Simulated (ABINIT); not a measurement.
# RbCl (Pm-3m): G0W0 in ABINIT against the bands in the screening

Aim: move the bands in the screening of a G0W0 run on RbCl (Pm-3m) over a wide range.

Calculated with ABINIT 10.8.3; LDA and many-body steps on it, plane waves.

## (1) The structure

It takes space group Pm-3m (No. 221, cubic). Conventional cell: a = 3.936 Å, b = 3.936 Å, c = 3.936 Å, α = 90.00°, β = 90.00°, γ = 90.00°. Rb has 8 Cl at 3.41 Å nearest. Nearest to Cl lie 8 Rb at 3.41 Å. Farther neighbours and most contacts between anions are not listed.

The cell and positions are those that the Materials Project relaxed with its own functionals (PBE, PBE+U or r2SCAN), kept fixed. This is not the form that RbCl usually takes at ambient conditions.

## (2) Screening, 2×2×2 mesh, 16 bands, screening to 106.1 eV

This step: ABINIT 10.8.3; RPA screening on LDA, plane waves, norm-conserving pseudopotentials.

The RPA dielectric matrix is built and inverted for each q.

run.abi reads:

```
acell 3*1.0 Angstrom
rprim 
  3.935970510000 0.000000000000 0.000000000000
  0.000000000000 3.935970510000 0.000000000000
  0.000000000000 0.000000000000 3.935970510000
ntypat 2
znucl 37 17
natom 2
typat 1 2
xred 
  0.000000000000 0.000000000000 0.000000000000
  0.500000000000 0.500000000000 0.500000000000
pp_dirpath "pseudos"
pseudos "Rb.upf, Cl.upf"
ecut 24
ngkpt 2 2 2
nshiftk 1
shiftk 0 0 0
kptopt 1
chksymbreak 0
istwfk *1
occopt 1
irdwfk 1
optdriver 3
nband 16
ecuteps 3.9
inclvkb 2
awtr 1
symchi 1
indata_prefix "in"
outdata_prefix "out"
tmpdata_prefix "tmp"
```

The run is started by

```bash
$ OMP_NUM_THREADS=1 mpirun -n 4 abinit run.abi > log
```

The program printed:

```text
.Version 10.8.3 of ABINIT. v10.8.2 released Aug 2026.

 Symmetries : space group Pm -3 m (#221); Bravais cP (primitive cubic)
[... echo of the input left out ...]
== DATASET  1 ==================================================================
-   mpi_nproc: 4, omp_nthreads: 1 (-1 if OMP is not activated)

--- !DatasetInfo
iteration_state: {dtset: 1, }
dimensions: {natom: 2, nkpt: 4, mband: 16, nsppol: 1, nspinor: 1, nspden: 1, mpw: 2360, }
cutoff_energies: {ecut:  24.0, pawecutdg:  -1.0, }
electrons: {nelect:   1.60000000E+01, charge:   0.00000000E+00, occopt:   1.00000000E+00, tsmear:   1.00000000E-02, }

 SCREENING: Calculation of the susceptibility and dielectric matrices

 Based on a program developped by R.W. Godby, V. Olevano, G. Onida, and L. Reining.
 Incorporated in ABINIT by V. Olevano, G.-M. Rignanese, and M. Torrent.
.Using double precision arithmetic ; gwpc =  8

[... cell and pseudopotentials left out ...]
--------------------------------------------------------------------------------

 ==== K-mesh for the wavefunctions ====
 Number of points in the irreducible wedge :     4
[... list of points left out ...]
 Together with 48 symmetry operations and time-reversal symmetry
 yields     8 points in the full Brillouin Zone.

 ==== Q-mesh for the screening function ====
 Number of points in the irreducible wedge :     4
[... list of points left out ...]
 Together with 48 symmetry operations and time-reversal symmetry
 yields     8 points in the full Brillouin Zone.

 setmesh: FFT mesh size selected  =    24x   24x   24
          total number of points  =        13824

 vcoul_init : cutoff-mode = AUXILIARY_FUNCTION
 q-points for optical limit:   1
     1)      0.000010    0.000020    0.000030

- screening: taking advantage of time-reversal symmetry
- Maximum band index for partially occupied states nbvw = 8
- Remaining bands to be divided among processors   nbcw = 8
- Number of bands treated by each node ~2

 Number of electrons calculated from density =   16.0000; Expected =   16.0000
 average of density, n =  0.038884
 r_s =    1.8311
 omega_plasma =   19.0213 [eV]

 calculating chi0 at frequencies [eV] :
  1    0.000000E+00    0.000000E+00
  2    0.000000E+00    1.902127E+01

--------------------------------------------------------------------------------
  q-point number  1        q = ( 0.000000, 0.000000, 0.000000) [r.l.u.]
--------------------------------------------------------------------------------
[... chi0 elements left out ...]
 For q-point:  0.000010 0.000020 0.000030
  dielectric constant =   3.0701
  dielectric constant without local fields =   3.3931

  Average fulfillment of the sum rule on Im[epsilon] for q-point    1 :     19.17  [%]
[... wings left out ...]
  q-point number  2        q = ( 0.500000, 0.000000, 0.000000) [r.l.u.]
--------------------------------------------------------------------------------
[... chi0 elements left out ...]
  Average fulfillment of the sum rule on Im[epsilon] for q-point    2 :     36.08  [%]

 [... 2 further q-points ...]
```

Wall time 2 s (4 MPI ranks of Arm Neoverse V2, shared host); peak memory 0.09 GiB; 7.6 s of CPU time.

Numbers from this step:

- ε∞ with local fields, on this mesh, along the program's q direction: 3.070
- the same without local fields: 3.393
- plasma frequency: 19.02 eV
- plane waves in the screening matrix: 147

Local fields lower ε∞ by 10 %. On a Γ-centred mesh this coarse the value itself is usually too large, while a short band sum pulls it down.

## (3) 16 bands

The self-energy is evaluated for the states that the input lists, and the levels follow from it, in one-shot runs by the linearised quasiparticle equation.

This step: G0W0 on LDA, plane waves, norm-conserving pseudopotentials.

Edit run.abi of step 2 so:

```diff
@@ -23,8 +23,17 @@
 irdwfk 1
-optdriver 3
-nband 16
+optdriver 4
+nband 33
+gwcalctyp 0
+ecutsigx 24
+symsigma 1
+nkptgw 2
+kptgw 
+  0.5000000000 0.5000000000 0.0000000000
+  0.0000000000 0.0000000000 0.0000000000
+bdgw 
+  6 10
+  6 11
 ecuteps 3.9
-inclvkb 2
-awtr 1
-symchi 1
+irdscr 1
+ppmodel 1
 indata_prefix "in"
```

The program printed:

```text
.Version 10.8.3 of ABINIT. v10.8.2 released Aug 2026.

 Symmetries : space group Pm -3 m (#221); Bravais cP (primitive cubic)
[... echo of the input left out ...]
== DATASET  1 ==================================================================
-   mpi_nproc: 4, omp_nthreads: 1 (-1 if OMP is not activated)

--- !DatasetInfo
iteration_state: {dtset: 1, }
dimensions: {natom: 2, nkpt: 4, mband: 33, nsppol: 1, nspinor: 1, nspden: 1, mpw: 2360, }
cutoff_energies: {ecut:  24.0, pawecutdg:  -1.0, }
electrons: {nelect:   1.60000000E+01, charge:   0.00000000E+00, occopt:   1.00000000E+00, tsmear:   1.00000000E-02, }

 SIGMA: Calculation of the GW corrections

 Based on a program developped by R.W. Godby, V. Olevano, G. Onida, and L. Reining.
 Incorporated in ABINIT by V. Olevano, G.-M. Rignanese, and M. Torrent.
.Using double precision arithmetic ; gwpc =  8

[... cell and pseudopotentials left out ...]
--------------------------------------------------------------------------------

 ==== K-mesh for the wavefunctions ====
 Number of points in the irreducible wedge :     4
[... list of points left out ...]
 Together with 48 symmetry operations and time-reversal symmetry
 yields     8 points in the full Brillouin Zone.

 ==== Q-mesh for screening function ====
 Number of points in the irreducible wedge :     4
[... list of points left out ...]
 Together with 48 symmetry operations and time-reversal symmetry
 yields     8 points in the full Brillouin Zone.

 vcoul_init : cutoff-mode = AUXILIARY_FUNCTION
 q-points for optical limit:   1
     1)      0.000010    0.000020    0.000030
 setmesh: FFT mesh size selected  =    36x   36x   36
          total number of points  =        46656

 Number of electrons calculated from density =   16.0000; Expected =   16.0000
 average of density, n =  0.038884
 r_s =    1.8311
 omega_plasma =   19.0213 [eV]

 === KS Band Gaps ===
  >>>> For spin  1
   Minimum direct gap =   4.6201 [eV], located at k-point      :   0.0000  0.0000  0.0000
   Fundamental gap    =   4.5235 [eV], Top of valence bands at :   0.5000  0.5000  0.0000
                                       Bottom of conduction at :   0.0000  0.0000  0.0000
 SIGMA fundamental parameters:
 PLASMON POLE MODEL  1
 number of plane-waves for SigmaX                 2325
 number of plane-waves for SigmaC and W            147
 number of plane-waves for wavefunctions          2325
 number of bands                                    33
 number of independent spin polarizations            1
 number of spinorial components                      1
 number of k-points in IBZ                           4
 number of q-points in IBZ                           4
 number of symmetry operations                      48
 number of k-points in BZ                            8
 number of q-points in BZ                            8
 number of frequencies for dSigma/dE                 9
 frequency step for dSigma/dE [eV]                0.25
 number of omega for Sigma on real axis              0
 max omega for Sigma on real axis  [eV]           0.00
 zcut for avoiding poles [eV]                     0.10

 EPSILON^-1 parameters (SCR file):
 dimension of the eps^-1 matrix on file            147
 dimension of the eps^-1 matrix used               147
 number of plane-waves for wavefunctions          2325
 number of bands                                    16
 number of q-points in IBZ                           4
 number of frequencies                               2
 number of real frequencies                          1
 number of imag frequencies                          1

 matrix elements of self-energy operator (all in [eV])

 Perturbative Calculation

--- !SelfEnergy_ee
iteration_state: {dtset: 1, }
kpoint     : [   0.500,    0.500,    0.000, ]
spin       : 1
KS_gap     :    5.838
QP_gap     :    9.027
Delta_QP_KS:    3.189
data: !SigmaeeData |
     Band     E0 <VxcDFT>   SigX SigC(E0)      Z dSigC/dE  Sig(E)    E-E0       E
        6  -1.325 -13.412 -17.767   2.836   0.811  -0.232 -14.644  -1.232  -2.557
        7  -1.325 -13.412 -17.767   2.836   0.811  -0.232 -14.644  -1.232  -2.557
        8  -0.461 -14.135 -18.527   2.938   0.811  -0.233 -15.315  -1.180  -1.641
        9   5.377  -8.187  -3.322  -2.534   0.862  -0.160  -6.178   2.009   7.386
       10   6.177  -8.822  -3.834  -2.467   0.861  -0.161  -6.651   2.171   8.348

--- !SelfEnergy_ee
iteration_state: {dtset: 1, }
kpoint     : [   0.000,    0.000,    0.000, ]
spin       : 1
KS_gap     :    4.620
QP_gap     :    7.698
Delta_QP_KS:    3.078
data: !SigmaeeData |
     Band     E0 <VxcDFT>   SigX SigC(E0)      Z dSigC/dE  Sig(E)    E-E0       E
        6  -0.557 -14.071 -18.435   2.910   0.812  -0.232 -15.251  -1.179  -1.737
        7  -0.557 -14.071 -18.435   2.910   0.812  -0.232 -15.251  -1.179  -1.737
        8  -0.557 -14.071 -18.435   2.910   0.812  -0.232 -15.251  -1.179  -1.737
        9   4.063  -8.425  -3.597  -2.620   0.860  -0.163  -6.526   1.899   5.962
       10   5.467  -8.181  -3.334  -2.458   0.863  -0.159  -6.120   2.061   7.528
       11   5.467  -8.181  -3.334  -2.458   0.863  -0.159  -6.120   2.061   7.528

== END DATASET(S) ==============================================================
================================================================================

 -outvars: echo values of variables after computation  --------
           etotal      0.0000000000E+00
            nband          33
             nkpt           4
          spgroup         221
 [... the other variables as echoed above ...]

 Calculation completed.
```

It took 2.4 s on 4 MPI ranks; peak memory 0.11 GiB; 9.5 s of CPU time.

Numbers from this step:

- G0W0 gap on the points computed: 7.603 eV
- starting gap on the mesh: 4.524 eV
- k of the valence top: 0.5, 0.5, 0
- k of the conduction bottom: 0, 0, 0
- Z at the valence top: 0.811
- Z at the conduction bottom: 0.86
- least direct G0W0 gap on the computed points: 7.699 eV

The gap on the mesh goes from 4.52 eV to 7.60 eV, a correction of +3.08 eV.

## (4) Screening, 2×2×2 mesh, 33 bands, screening to 106.1 eV

This step: RPA screening on LDA, plane waves, norm-conserving pseudopotentials.

Edit run.abi of step 3 so:

```diff
@@ -23,17 +23,8 @@
 irdwfk 1
-optdriver 4
+optdriver 3
 nband 33
-gwcalctyp 0
-ecutsigx 24
-symsigma 1
-nkptgw 2
-kptgw 
-  0.5000000000 0.5000000000 0.0000000000
-  0.0000000000 0.0000000000 0.0000000000
-bdgw 
-  6 10
-  6 11
 ecuteps 3.9
-irdscr 1
-ppmodel 1
+inclvkb 2
+awtr 1
+symchi 1
 indata_prefix "in"
```

The program printed:

```text
.Version 10.8.3 of ABINIT. v10.8.2 released Aug 2026.

 Symmetries : space group Pm -3 m (#221); Bravais cP (primitive cubic)
[... echo of the input left out ...]
== DATASET  1 ==================================================================
-   mpi_nproc: 4, omp_nthreads: 1 (-1 if OMP is not activated)

--- !DatasetInfo
iteration_state: {dtset: 1, }
dimensions: {natom: 2, nkpt: 4, mband: 33, nsppol: 1, nspinor: 1, nspden: 1, mpw: 2360, }
cutoff_energies: {ecut:  24.0, pawecutdg:  -1.0, }
electrons: {nelect:   1.60000000E+01, charge:   0.00000000E+00, occopt:   1.00000000E+00, tsmear:   1.00000000E-02, }

 SCREENING: Calculation of the susceptibility and dielectric matrices

 Based on a program developped by R.W. Godby, V. Olevano, G. Onida, and L. Reining.
 Incorporated in ABINIT by V. Olevano, G.-M. Rignanese, and M. Torrent.
.Using double precision arithmetic ; gwpc =  8

[... cell and pseudopotentials left out ...]
--------------------------------------------------------------------------------

 ==== K-mesh for the wavefunctions ====
 Number of points in the irreducible wedge :     4
[... list of points left out ...]
 Together with 48 symmetry operations and time-reversal symmetry
 yields     8 points in the full Brillouin Zone.

 ==== Q-mesh for the screening function ====
 Number of points in the irreducible wedge :     4
[... list of points left out ...]
 Together with 48 symmetry operations and time-reversal symmetry
 yields     8 points in the full Brillouin Zone.

 setmesh: FFT mesh size selected  =    24x   24x   24
          total number of points  =        13824

 vcoul_init : cutoff-mode = AUXILIARY_FUNCTION
 q-points for optical limit:   1
     1)      0.000010    0.000020    0.000030

- screening: taking advantage of time-reversal symmetry
- Maximum band index for partially occupied states nbvw = 8
- Remaining bands to be divided among processors   nbcw = 25
- Number of bands treated by each node ~6

 Number of electrons calculated from density =   16.0000; Expected =   16.0000
 average of density, n =  0.038884
 r_s =    1.8311
 omega_plasma =   19.0213 [eV]

 calculating chi0 at frequencies [eV] :
  1    0.000000E+00    0.000000E+00
  2    0.000000E+00    1.902127E+01

--------------------------------------------------------------------------------
  q-point number  1        q = ( 0.000000, 0.000000, 0.000000) [r.l.u.]
--------------------------------------------------------------------------------
[... chi0 elements left out ...]
 For q-point:  0.000010 0.000020 0.000030
  dielectric constant =   3.1266
  dielectric constant without local fields =   3.6157

  Average fulfillment of the sum rule on Im[epsilon] for q-point    1 :     47.42  [%]
[... wings left out ...]
  q-point number  2        q = ( 0.500000, 0.000000, 0.000000) [r.l.u.]
--------------------------------------------------------------------------------
[... chi0 elements left out ...]
  Average fulfillment of the sum rule on Im[epsilon] for q-point    2 :     63.95  [%]

 [... 2 further q-points ...]
```

The job ended after 2.2 s (4 MPI ranks; peak memory 0.09 GiB).

Numbers from this step:

| Item | Value |
| --- | --- |
| ε∞ with local fields, on this mesh, along the program's q direction | 3.127 |
| the same without local fields | 3.616 |
| plasma frequency | 19.02 eV |
| plane waves in the screening matrix | 147 |

[end of part 1 of 2]

[Paths, hosts, dates, memory and timing lines, banners, echoed tables and standing remarks are left out of the program output.]

[Logs are printed without paths, hosts, clocks, repeated set-up lines and the standing remarks that a program may print on its own settings, such as how far it seeks lower states.]

[Runs of the session that timed out or met a known fault of the program may be left out.]

[Hosts, paths, dates, database ids (printed as entryN), source tags and the programs' standing remarks are cut or masked in the printed files.]

[G0W0 gaps are taken among the corrected bands and points alone; a level outside them can change the order at an edge.]

[Where the unnamed code stands beside ABINIT at settings called matched, ABINIT's density can come from a denser mesh and the files from another edition; pairs whose starting gaps differed by over 0.03 eV were left out, so agreement reads better than it is.]
